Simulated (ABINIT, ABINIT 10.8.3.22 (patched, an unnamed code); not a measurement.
**A GW chain in ABINIT: H4C (I-43m)**

Wanted: ground state, empty states, screening and self-energy for H4C (I-43m).

Program: ABINIT 10.8.3.22 (patched build). Level of theory: LDA and many-body steps on it, plane waves. Results are calculated unless marked as measured.

## 1. The structure

It takes space group I-43m (No. 217, cubic). The conventional cell has a = 4.958 Å, b = 4.958 Å, c = 4.958 Å, α = 90.00°, β = 90.00°, γ = 90.00°. H has 1 C at 1.09 Å nearest. Nearest to C lie 4 H at 1.09 Å. Farther neighbours are not listed.

The cell and positions are those that the Materials Project relaxed with its own functionals (PBE, PBE+U or r2SCAN), kept fixed.

## 2. Ground state

This step: ABINIT 10.8.3.22 (patched build); DFT, LDA, plane waves, norm-conserving pseudopotentials.

The ground-state density comes first.

Input file run.abi:

```
acell 3*1.0 Angstrom
rprim 
  -2.478924680900 2.478924680900 2.478924680900
  2.478924680900 -2.478924680900 2.478924680900
  2.478924680900 2.478924680900 -2.478924680900
ntypat 2
znucl 1 6
natom 5
typat 1 1 1 1 2
xred 
  0.000000000000 0.000000000000 0.746312870000
  0.746312870000 0.000000000000 0.000000000000
  0.000000000000 0.746312870000 0.000000000000
  0.253687130000 0.253687130000 0.253687130000
  0.000000000000 0.000000000000 0.000000000000
pp_dirpath "pseudos"
pseudos "H.upf, C.upf"
ecut 37
ngkpt 6 6 6
nshiftk 1
shiftk 0 0 0
kptopt 1
chksymbreak 0
nband 10
occopt 1
tolvrs 1e-10
nstep 60
prtwf 0
optforces 0
optstress 0
indata_prefix "in"
outdata_prefix "out"
tmpdata_prefix "tmp"
```

Run with:

```sh
$ abinit run.abi > log
```

Numbers of over 12 decimals in the logs are rounded to 6 here.

The log of the run:

```text
.Version 10.8.3.22 of ABINIT. v10.8.2 released Aug 2026.

 Symmetries : space group I-4 3 m (#217); Bravais cI (body-center cubic)
================================================================================
 Values of the parameters that define the memory need of the present run
     intxc =       0    ionmov =       0      iscf =       7    lmnmax =       4
     lnmax =       4     mgfft =      48  mpssoang =       2    mqgrid =    3001
     natom =       5  nloc_mem =       1    nspden =       1   nspinor =       1
    nsppol =       1      nsym =      24    n1xccc =    2501    ntypat =       2
    occopt =       1   xclevel =       1
-    mband =          10        mffmem =           1         mkmem =          16
       mpw =        4435          nfft =      110592          nkpt =          16
================================================================================
  Rough estimation (10% accuracy) of disk space for files :
================================================================================

--------------------------------------------------------------------------------
------------- Echo of variables that govern the present computation ------------
--------------------------------------------------------------------------------
 -outvars: echo values of preprocessed input variables --------
            acell      1.8897261259E+00  1.8897261259E+00  1.8897261259E+00 Bohr

      chksymbreak           0
             ecut      3.70000000E+01 Hartree
-          fftalg         112

              ixc       -1012
              kpt      0.00000000E+00  0.00000000E+00  0.00000000E+00
                       1.66666667E-01  0.00000000E+00  0.00000000E+00
                       3.33333333E-01  0.00000000E+00  0.00000000E+00
                       5.00000000E-01  0.00000000E+00  0.00000000E+00
                       1.66666667E-01  1.66666667E-01  0.00000000E+00
                       3.33333333E-01  1.66666667E-01  0.00000000E+00
                       3.33333333E-01  3.33333333E-01  0.00000000E+00
                       1.66666667E-01  1.66666667E-01  1.66666667E-01
                       3.33333333E-01  1.66666667E-01  1.66666667E-01
   [... 5 further rows ...]
                       5.00000000E-01  5.00000000E-01  3.33333333E-01
                       5.00000000E-01  5.00000000E-01  5.00000000E-01
         kptrlatt        6    0    0      0    6    0      0    0    6
          kptrlen      4.86826350E+01
P           mkmem          16
            natom           5
            nband          10
            ngfft          48      48      48
             nkpt          16
            nstep          60
             nsym          24
           ntypat           2
              occ      2.000000  2.000000  2.000000  2.000000  0.000000  0.000000
                       0.000000  0.000000  0.000000  0.000000
        optforces           0
        optstress           0
            prtwf           0
            rprim     -2.4789246809E+00  2.4789246809E+00  2.4789246809E+00
[...]
spgroup         217

           tolvrs      1.00000000E-10

             xred      9.1637589985E-20  9.1637589985E-20  7.4631287000E-01
[...]
znucl        1.00000    6.00000

================================================================================

 chkinp: Checking input parameters for consistency.

================================================================================
== DATASET  1 ==================================================================
-   mpi_nproc: 1, omp_nthreads: -1 (-1 if OMP is not activated)

--- !DatasetInfo
iteration_state: {dtset: 1, }
dimensions: {natom: 5, nkpt: 16, mband: 10, nsppol: 1, nspinor: 1, nspden: 1, mpw: 4435, }
cutoff_energies: {ecut:  37.0, pawecutdg:  -1.0, }
electrons: {nelect:   8.00000000E+00, charge:   0.00000000E+00, occopt:   1.00000000E+00, tsmear:   1.00000000E-02, }

 Real(R)+Recip(G) space primitive vectors, cartesian coordinates (Bohr,Bohr^-1):
 R(1)= -4.6844887  4.6844887  4.6844887  G(1)=  0.0000000  0.1067352  0.1067352
 R(2)=  4.6844887 -4.6844887  4.6844887  G(2)=  0.1067352  0.0000000  0.1067352
 R(3)=  4.6844887  4.6844887 -4.6844887  G(3)=  0.1067352  0.1067352  0.0000000
 Unit cell volume ucvol=  4.1119383E+02 bohr^3
 Angles (23,13,12)=  1.09471221E+02  1.09471221E+02  1.09471221E+02 degrees

 getcut: wavevector=  0.0000  0.0000  0.0000  ngfft=  48  48  48
         ecut(hartree)=     37.000   => boxcut(ratio)=   2.16049

--- Pseudopotential description ------------------------------------------------
- H Generated using ONCVPSP code by D. R. Hamann
-  1.00000   1.00000  180309                  znucl, zion, pspdat
12 -1012 1 -1 1180                            pspcod,pspxc,lmax,lloc,mmax
     nproj     2     1
  pspatm : epsatm=    0.35439867
         --- l  ekb(1:nproj) -->
[...]
1   -0.275071
 pspatm: atomic psp has been read  and splines computed

- C Generated using ONCVPSP code by D. R. Hamann
-  6.00000   4.00000  180309                  znucl, zion, pspdat
12 -1012 1 -1 1234                            pspcod,pspxc,lmax,lloc,mmax
     nproj     2     2
  pspatm : epsatm=    4.35103003
         --- l  ekb(1:nproj) -->
[...]
pspatm: atomic psp has been read  and splines computed

   4.61489976E+01                                ecore*ucvol(ha*bohr**3)
--------------------------------------------------------------------------------

_setup2: Arith. and geom. avg. npw (full set) are    4420.097    4420.086

================================================================================

--- !BeginCycle
iteration_state: {dtset: 1, }
solver: {iscf: 7, nstep: 60, nline: 4, wfoptalg: 0, }
tolerances: {tolvrs: 1.00E-10, }

     iter   Etot(hartree)      deltaE(h)  residm     vres2
 ETOT  1  -8.192123    -8.192E+00 6.829E-02 1.272E+03
 ETOT  2  -8.313161    -1.210E-01 4.593E-03 2.104E+02
 ETOT  3  -8.357180    -4.402E-02 3.978E-03 1.979E+01
 ETOT  4  -8.358983    -1.803E-03 5.694E-04 1.394E-01
 ETOT  5  -8.358991    -7.742E-06 2.736E-04 1.335E-02
 ETOT  6  -8.358992    -7.746E-07 4.747E-05 3.117E-04
 ETOT  7  -8.358992    -2.391E-08 3.222E-05 3.488E-06
 ETOT  8  -8.358992    -2.327E-10 5.786E-06 6.157E-08
 ETOT  9  -8.358992    -1.551E-11 4.151E-06 4.343E-09
 ETOT 10  -8.358992    -4.530E-13 1.117E-06 1.756E-11

 At SCF step   10       vres2   =  1.76E-11 < tolvrs=  1.00E-10 =>converged.

--- !ResultsGS
iteration_state: {dtset: 1, }
comment   : Summary of ground state results
lattice_vectors:
- [ -4.6844887,   4.6844887,   4.6844887, ]
- [  4.6844887,  -4.6844887,   4.6844887, ]
- [  4.6844887,   4.6844887,  -4.6844887, ]
lattice_lengths: [   8.11377,    8.11377,    8.11377, ]
lattice_angles: [109.471, 109.471, 109.471, ] # degrees, (23, 13, 12)
lattice_volume:   4.1119383E+02
convergence: {deltae: -4.530E-13, res2:  1.756E-11, residm:  1.117E-06, diffor:  0.000E+00, }
etotal    :  -8.35899161E+00
entropy   :   0.00000000E+00
fermie    :  -2.55225365E-01
cartesian_stress_tensor: null
pressure_GPa: null
xred      :
- [  9.1638E-20,   9.1638E-20,   7.4631E-01,  H]
- [  7.4631E-01,  -9.1638E-20,   1.2012E-17,  H]
- [ -9.1638E-20,   7.4631E-01,   1.1829E-17,  H]
- [  2.5369E-01,   2.5369E-01,   2.5369E-01,  H]
- [  0.0000E+00,   0.0000E+00,   0.0000E+00,  C]
cartesian_forces: null
force_length_stats: {min: null, max: null, mean: null, }

 Integrated electronic density in atomic spheres:
 ------------------------------------------------
 Atom  Sphere_radius  Integrated_density
[...]
================================================================================

 ----iterations are completed or convergence reached----

 Mean square residual over all n,k,spin=   17.352E-09; max=  11.172E-07
 reduced coordinates (array xred) for    5 atoms
       0.000000000000      0.000000000000      0.746312870000
       0.746312870000     -0.000000000000      0.000000000000
      -0.000000000000      0.746312870000      0.000000000000
       0.253687130000      0.253687130000      0.253687130000
       0.000000000000      0.000000000000      0.000000000000
 rms dE/dt=  0.0000E+00; max dE/dt=  0.0000E+00; dE/dt below (all hartree)
    1       0.000000000000      0.000000000000      0.000000000000
    2       0.000000000000      0.000000000000      0.000000000000
    3       0.000000000000      0.000000000000      0.000000000000
    4       0.000000000000      0.000000000000      0.000000000000
    5       0.000000000000      0.000000000000      0.000000000000

 cartesian coordinates (angstrom) at end:
    1      1.850053     1.850053    -1.850053
    2     -1.850053     1.850053     1.850053
    3      1.850053    -1.850053     1.850053
    4      0.628871     0.628871     0.628871
    5      0.000000     0.000000     0.000000
 length scales=  1.889726125908  1.889726125908  1.889726125908 bohr
              =  1.000000000000  1.000000000000  1.000000000000 angstroms
 prteigrs : about to open file out_EIG
 Fermi (or HOMO) energy (hartree) =  -0.25523   Average Vxc (hartree)=  -0.22677
 Eigenvalues (hartree) for nkpt=  16  k points:
 kpt#   1, nband= 10, wtk=  0.00463, kpt=  0.0000  0.0000  0.0000 (reduced coord)
  -0.55230   -0.25523   -0.25523   -0.25523    0.01275    0.19499    0.19499    0.19499
   0.33780    0.33780
 prteigrs : prtvol=0 or 1, do not print more k-points.

--- !EnergyTerms
iteration_state     : {dtset: 1, }
comment             : Components of total free energy in Hartree
kinetic             :  6.49541235726336E+00
hartree             :  4.22556828625824E+00
xc                  : -3.49555701604164E+00
Ewald energy        : -2.17405362436174E+00
psp_core            :  1.12231736885718E-01
local_psp           : -1.27752748173762E+01
non_local_psp       : -7.47318537027436E-01
total_energy        : -8.35899161439974E+00
total_energy_eV     : -2.27459749446348E+02
band_energy         : -2.69859166061877E+00

== END DATASET(S) ==============================================================
================================================================================

 -outvars: echo values of variables after computation  --------
           etotal     -8.3589916144E+00
            nband          10
             nkpt          16
          spgroup         217
 [... the other variables as echoed above ...]

 Calculation completed.
```

Wall time 19 s (1 MPI rank of Arm Neoverse V2, shared host); peak memory 0.09 GiB.

Numbers from this step:

```yaml
total_energy: -227.4597 eV
gap: 7.292 eV
k_of_the_valence_top: 0, 0, 0
k_of_the_conduction_bottom: 0, 0, 0
least_direct_gap: 7.292 eV
```

The gap is direct, at Γ.

[end of part 1 of 3]

[Paths, hosts, dates, memory and timing lines, banners, echoed tables and standing remarks are left out of the program output.]

[Logs are printed without paths, hosts, clocks, repeated set-up lines and the standing remarks that a program may print on its own settings, such as how far it seeks lower states.]

[Runs of the session that timed out or met a known fault of the program may be left out.]

[Hosts, paths, dates, database ids (printed as entryN), source tags and the programs' standing remarks are cut or masked in the printed files.]

[G0W0 gaps are taken among the corrected bands and points alone; a level outside them can change the order at an edge.]

[Where the unnamed code stands beside ABINIT at settings called matched, ABINIT's density can come from a denser mesh and the files from another edition; pairs whose starting gaps differed by over 0.03 eV were left out, so agreement reads better than it is.]
